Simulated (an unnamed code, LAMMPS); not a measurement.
# Aqueous NH4+ and HSO4-, 4.9 mol of salt per kg of water at 330 K (179 atoms): a short ab initio trajectory

Wanted: a short trajectory of aqueous NH4+ and HSO4-, 4.9 mol of salt per kg of water at 330 K (179 atoms) with its pair distributions.

Calculated with the unnamed code; Kohn-Sham DFT, PBE+D3(BJ), PAW (set soft_2), plane waves.

### Step 1. Set-up

The cell holds 179 atoms: 61 O, 4 S, 110 H and 4 N. Its edges and angles: a = 11.956 Å, b = 11.956 Å, c = 11.956 Å, α = 90.0°, β = 90.0°, γ = 90.0°. 45 H2O, 4 NH4+, 4 HSO4- placed at random, at 1.24 g/cm³; overlaps pushed apart, then 10 ps at 420 K with MMFF94 bonds, angles, torsions, charges and radii (Halgren, J. Comput. Chem. 17, 490 (1996)) in harmonic and 12-6 forms; SPC/E water (Berendsen, Grigera and Straatsma, J. Phys. Chem. 91, 6269 (1987)). Snapshot after 20 ps at 330 K and fixed volume.

What the set-up can't give: The network of contacts between molecules at the start is that of the classical potential that made the cell. The concentration wasn't checked against solubility and may exceed it. The density was typed from a rule of thumb and may lie off the real one at this temperature. The Brillouin zone is sampled at Γ only, in a cell whose shortest periodic width is 12 Å.

### Step 2. How the cell was made

A classical potential supplies the starting structure, since it reaches far longer times than DFT.

This step: classical MD, MMFF94 bonds, angles, torsions, charges and radii (Halgren, J. Comput. Chem. 17, 490 (1996)) in harmonic and 12-6 forms; SPC/E water (Berendsen, Grigera and Straatsma, J. Phys. Chem. 91, 6269 (1987)) (LAMMPS 22 Jul 2025 - Update 4).

Contents of in.lmp:

```
# aqueous NH4+ and HSO4-, 4.9 mol of salt per kg of water
units real
atom_style full
boundary p p p
bond_style harmonic
angle_style harmonic
dihedral_style opls
improper_style harmonic
special_bonds lj 0 0 0.5 coul 0 0 0.75
read_data data.lmp
neigh_modify delay 0 every 1 check yes one 4000
comm_modify cutoff 12.0
timestep 0.5
thermo_style custom step time temp pe press density
thermo_modify norm yes
# push overlapping molecules apart
pair_style soft 2.6
pair_coeff * * 0.0
variable a equal ramp(1,60)
fix ad all adapt 1 pair soft a * * v_a
velocity all create 420 38066 mom yes dist gaussian
fix lim all nve/limit 0.03
fix lan all langevin 420 420 50 38067 zero yes
thermo 1000
run 3000 post no
unfix ad
pair_style lj/cut/coul/long 9.0
pair_modify mix arithmetic tail yes
pair_coeff 1 1 0.0763 3.0430   # O
pair_coeff 2 2 0.2681 3.4180   # S
pair_coeff 3 3 0.0763 3.0960   # O
pair_coeff 4 4 0.0100 1.2000   # H
pair_coeff 5 5 0.0721 3.3270   # N
pair_coeff 6 6 0.1553 3.1660   # O
# [... 20 lines left out ...]
compute msd all msd com yes
thermo 5000
fix md all nvt temp 330 330 100
run 20000 post no
print "== T330: mean square displacement over the hold $(c_msd[4]:%.2f) A^2"
unfix md
uncompute msd
write_dump all custom T330.dump id type xs ys zs modify sort id
```

Run with:

```sh
$ lmp -in in.lmp -log none -nocite
```

Numbers of over 12 decimals in the logs are rounded to 6 here.

Log:

```text
LAMMPS (22 Jul 2025 - Update 4)
Reading data file ...
  orthogonal box = (0 0 0) to (11.956 11.956 11.956)
  179 atoms
  orthogonal box = (0 0 0) to (11.956 11.956 11.956)
  126 bonds
  97 angles
  12 dihedrals
   Step          Time           Temp          PotEng         Press         Density
         0   0              420            0.58737777     11298.858      1.234999
      1000   500            410.02139      1.2750624      56109.228      1.234999
      2000   1000           371.12089      1.259648       56285.612      1.234999
      3000   1500           398.99337      1.2376173      72783.47       1.234999
[... 30 lines left out ...]
   Step          Time           Temp          PotEng         Press         Density
[... 4 lines left out ...]
   Step          Time           Temp          PotEng         Press         Density
[... 2 lines left out ...]
     25000   24000          351.29387     -8.9900867      2046.478       1.234999
     30000   29000          327.34852     -8.9922201     -2148.1739      1.234999
     35000   34000          348.12213     -8.9939798      1591.9224      1.234999
     37000   36000          355.47018     -8.891308       252.60606      1.234999
== T330: mean square displacement over the hold 18.45 A^2
```

The input also reads data.lmp (atoms, bonds and types; not printed here).

### Step 3. Single point at the start

The forces at the start show how far the geometry lies from a minimum of this functional.

Contents of input.yaml:

```yaml
crystal:
  lattice:
    - [11.956, 0.0, 0.0]
    - [0.0, 11.956, 0.0]
    - [0.0, 0.0, 11.956]
  atoms:
    - { symbol: O, position: [0.40903, 0.82411, 0.2644] }
    - { symbol: S, position: [0.4929, 0.77138, 0.3538] }
    - { symbol: O, position: [0.57009, 0.70945, 0.28503] }
    - { symbol: O, position: [0.41319, 0.70625, 0.41442] }
    - { symbol: O, position: [0.53327, 0.8659, 0.41928] }
    - { symbol: H, position: [0.34648, 0.84338, 0.31231] }
    - { symbol: O, position: [0.27478, 0.81545, 0.81181] }
    - { symbol: S, position: [0.3819, 0.88014, 0.85316] }
    - { symbol: O, position: [0.39682, 0.84696, 0.96835] }
    - { symbol: O, position: [0.3533, 0.992, 0.83101] }
    - { symbol: O, position: [0.46322, 0.83251, 0.78204] }
    - { symbol: H, position: [0.28469, 0.81291, 0.72785] }
    - { symbol: O, position: [0.13779, 0.99864, 0.84223] }
    - { symbol: S, position: [0.09269, 0.08901, 0.76031] }
    - { symbol: O, position: [0.00552, 0.1434, 0.82947] }
    - { symbol: O, position: [0.04751, 0.02162, 0.67311] }
    - { symbol: O, position: [0.19191, 0.15022, 0.73105] }
    - { symbol: H, position: [0.21479, 0.00996, 0.83404] }
    - { symbol: O, position: [0.15456, 0.77151, 0.25671] }
    - { symbol: S, position: [0.13654, 0.86507, 0.3579] }
    - { symbol: O, position: [0.04924, 0.93968, 0.32427] }
    - { symbol: O, position: [0.23983, 0.91998, 0.35349] }
    - { symbol: O, position: [0.11358, 0.79663, 0.45209] }
    - { symbol: H, position: [0.18758, 0.81525, 0.19674] }
    - { symbol: "N", position: [0.05559, 0.80437, 0.91694] }
    - { symbol: H, position: [0.10952, 0.74386, 0.94774] }
    - { symbol: H, position: [0.02534, 0.84949, 0.98759] }
    - { symbol: H, position: [0.00051, 0.77926, 0.85349] }
    - { symbol: H, position: [0.11106, 0.86278, 0.89368] }
    - { symbol: "N", position: [0.84438, 0.46551, 0.4931] }
    - { symbol: H, position: [0.92608, 0.49132, 0.48526] }
    - { symbol: H, position: [0.84535, 0.3923, 0.44635] }
    [... 141 atom lines left out ...]
    - { symbol: O, position: [0.48046, 0.07106, 0.46497] }
    - { symbol: H, position: [0.39836, 0.07763, 0.47953] }
    - { symbol: H, position: [0.49843, 0.99283, 0.44143] }
    - { symbol: O, position: [0.86553, 0.6947, 0.11647] }
    - { symbol: H, position: [0.78562, 0.70398, 0.09355] }
    - { symbol: H, position: [0.90619, 0.76699, 0.10569] }
kpoints:
  mp_grid: { grid: [1, 1, 1] }
hamiltonian:
  xc: pbe
  dispersion: d3bj
scf:
  occupations: { method: fixed }
output:
  forces: true
```

Run with:

```sh
$ dft run input.yaml --threads 4 --pin off --max-ram 8192MiB --backend cpu --events-out ev --progress --plain --runs-dir out
```

Log:

```text
Engine: dft, aarch64-unknown-linux-gnu
Pseudopotentials: kind: paw
Pseudopotential: O, paw, valence charge 6, recommended cutoff 420 eV (normal), O.paw
Pseudopotential: S, paw, valence charge 6, recommended cutoff 420 eV (normal), S.paw
Pseudopotential: H, paw, valence charge 1, recommended cutoff 420 eV (normal), H.paw
Pseudopotential: N, paw, valence charge 5, recommended cutoff 420 eV (normal), N.paw
[... 5 lines on functional and potentials left out ...]
Crystal: 179 atoms, lattice volume = 1709.062 Å³
Basis set: ecut = 420 eV, 33371 PW (Γ), exchange–correlation on 160×160×160 points (8 copies of the dense FFT grid, shifted against one another)
Bands: 439, of which v1, the nominal top of the filled ones, is band 260 counted from 1 (259 counted from 0)
Symmetry: 1 space group operations
Space group: P1 (ITA 1), of the structure as read, at distance tolerance 1.2e-4 Å
k-points: 1
[... 9 lines on functional and potentials left out ...]
Initial density: superposition of atomic densities (neutral atoms: chi_scale 0, normalization atom), corrected by the library's trained network
Initial wavefunctions: pseudopotential atomic-orbital guess
Functional: x = pbe(κ = 0.804, μ = 0.219515), c = pbe(β = 0.066725)
SCF iter   1: F=—  HF=-41524.102092 eV  |F-HF|=—  |Δ(HF+E_count)|=         —  Δρ=3.42e-3  dr2=2.63e-1  ethr=1.77e-3  ⟨swp⟩=5.0  Hψ=1539  notcnv=0  defer=172
preconditioner: auto → Resta (q_TF=auto, 2.238 Å⁻¹)  ε∞=2.3  [insulator: Δε(μ)=4.237 eV  Ē_g=17.863 eV  n_scr=340 (ndim 8)  ℏωp=20.3 eV  f_vac=0.241  ε∞_Penn≈2.3]
SCF iter   2: F=—  HF=-41523.964635 eV  |F-HF|=—  |Δ(HF+E_count)|=   1.37e-1  Δρ=1.77e-3  dr2=5.74e-2  ethr=5.06e-5  ⟨swp⟩=2.0  Hψ=705  notcnv=0  defer=177
SCF iter   3: F=—  HF=-41523.945522 eV  |F-HF|=—  |Δ(HF+E_count)|=   1.91e-2  Δρ=7.73e-4  dr2=1.50e-2  ethr=1.10e-5  ⟨swp⟩=3.0  Hψ=532  notcnv=0  defer=77
automatic band count: iteration 3 solves 339 bands in place of 439: the levels show a gap, and the empty bands left out lie too high to hold charge; the band table lists the bands solved (type scf.n_extra_bands for more)
SCF iter   4: F=—  HF=-41523.941645 eV  |F-HF|=—  |Δ(HF+E_count)|=   3.88e-3  Δρ=2.57e-4  dr2=1.21e-3  ethr=2.89e-6  ⟨swp⟩=3.0  Hψ=528  notcnv=0  defer=77
SCF iter   5: F=—  HF=-41523.941573 eV  |F-HF|=—  |Δ(HF+E_count)|=   7.15e-5  Δρ=1.32e-4  dr2=2.59e-4  ethr=2.33e-7  ⟨swp⟩=2.0  Hψ=530  notcnv=0  defer=77
SCF iter   6: F=—  HF=-41523.941562 eV  |F-HF|=—  |Δ(HF+E_count)|=   1.12e-5  Δρ=4.99e-5  dr2=3.49e-5  ethr=4.97e-8  ⟨swp⟩=2.0  Hψ=527  notcnv=0  defer=73
SCF iter   7: F=—  HF=-41523.941198 eV  |F-HF|=—  |Δ(HF+E_count)|=   3.64e-4  Δρ=1.49e-5  dr2=3.02e-6  ethr=6.71e-9  ⟨swp⟩=2.0  Hψ=598  notcnv=0  defer=70
SCF iter   8: F=—  HF=-41523.941200 eV  |F-HF|=—  |Δ(HF+E_count)|=   1.69e-6  Δρ=7.75e-6  dr2=8.88e-7  ethr=5.80e-10  ⟨swp⟩=2.0  Hψ=528  notcnv=0  defer=70
SCF iter   9: F=-41523.941200 eV  HF=-41523.941200 eV  |F-HF|=1.32e-8  |Δ(HF+E_count)|=   3.26e-8  Δρ=2.03e-6  dr2=6.11e-8  ethr=1.92e-11  ⟨swp⟩=3.0  Hψ=1258  notcnv=0
SCF 1 converged in 9 iterations: F = -41523.941200 eV  dr2 = 6.11e-8
  greatest PAW one-centre occupation: 0.882 electrons in one spin orbital (limit 2), on the O atom at site 21 (counted from 0), in its partial waves of l = 0
SCF converged after 9 iterations
Free energy (F): -41523.941200 eV
Harris-Foulkes:  -41523.941200 eV  (|F-HF|=1.32e-8)
Internal energy: -41523.941200 eV  (E = F + TS)
E sigma→0 (E₀):  -41523.941200 eV
Fermi energy:    -1.098543 eV
--- Per-component energies (eV) ---
  E_band       = -4709.185709
  E_kinetic    = 13222.687984
  E_local      = -43002.724782  (includes V_loc(G=0)·N_el)
  E_nonlocal   = 3410.592587
  E_hartree    = 15840.543984
  E_xc         = -6080.680082
  E_vxc        = -7624.020698  (∫ρ·V_xc dr)
  E_paw        = -12652.937504  (= ΣΔE_a)
  E_vpaw       = -2396.835785  (= ΣTr[D̂ρ^β])
  E_aug_tail   = 0.023708  (compensation charges beyond the density's cutoff)
  E_ewald      = -12253.514804
  E_disp       = -7.932292  (pairwise vdW)
  E_smearing   = -0.000000  (= −TS)
  E_closure    = 0.000000  (closes the sum)
  Σ components = -41523.941200   (vs F -41523.941200, Δ=0.00e0)
--- Forces (eV/Å), atoms counted from 1 ---
  atom   1  O      0.94794648     0.32546291    -1.20698712
  atom   2  S     -0.61630857     2.07261919    -1.26612107
  atom   3  O      0.93895906    -0.51662619     1.05689564
  atom   4  O     -0.75707591    -2.40724117     2.79037190
  atom   5  O      0.55757409    -0.39703076    -0.11283726
  atom   6  H     -1.04119624     0.77495859     0.03670228
  atom   7  O     -1.06232720    -0.82664464    -0.70530356
  atom   8  S     -2.54966521    -2.40057866     0.98853695
  atom   9  O     -0.03065434     0.10622462     1.14434651
  atom  10  O      0.05460417     4.09578212    -0.01055786
  atom  11  O      3.29567126    -1.07681334    -2.04688952
  atom  12  H     -0.67531255    -0.57640152     0.59041797
  atom  13  O     -1.85714056    -0.25071253     1.35971659
  atom  14  S     -1.61925618    -0.62316946     1.39386108
[...]
atom 178  H      0.41680828     0.40528476     0.40659630
  atom 179  H     -0.89731354     0.11140904     0.04186748
  max |Σ_I F_I| component: 6.94e-5 eV/Å
```

The job ended after 14 s (4 threads of Arm Neoverse V2, shared host; peak memory 2 GiB).

In the SCF lines HF is the Harris–Foulkes energy and dr2 the Hartree energy of the density residual, in eV; the loop may stop once dr2 is under the threshold and the program's other checks hold. Hψ counts applications of the Hamiltonian.

Read from the output:

```
free energy            : -41523.9412 eV
free energy per atom   : -231.9773 eV/atom
SCF cycles             : 9
r.m.s. force component : 0.819 eV/Å
longest force          : 4.661 eV/Å
Fermi energy           : -1.099 eV
```

The r.m.s. force component of 0.82 eV/Å sets the starting point.

Neighbours are counted within 1.21 Å (H-O), 1.27 Å (H-N), 2.08 Å (O-S).

Length of the force by element and coordination:

```tsv
element	coordination	atoms	mean length of the force (eV/Å)	spread	least	most
H	all	110	1.12	0.399	0.230	3.48
N	all	4	2.42	1.16	1.00	4.07
O	all	61	1.12	0.967	0.101	4.66
O	1	12	2.48	1.33	0.694	4.66
O	2	49	0.792	0.416	0.101	2.32
S	all	4	3.14	0.802	2.23	4.18
```

(Part 1 of 3 ends here.)

[Logs are printed without paths, hosts, clocks, repeated set-up lines and the standing remarks that a program may print on its own settings, such as how far it seeks lower states.]

[Hosts, paths, dates, database ids (printed as entryN), source tags and the programs' standing remarks are cut or masked in the printed files.]

[The MMFF94 radii named for the starting cell were scaled by 0.96; in molecules described by MMFF94, hydrogen bound to N, O or S took a small fixed 12-6 site in their place.]
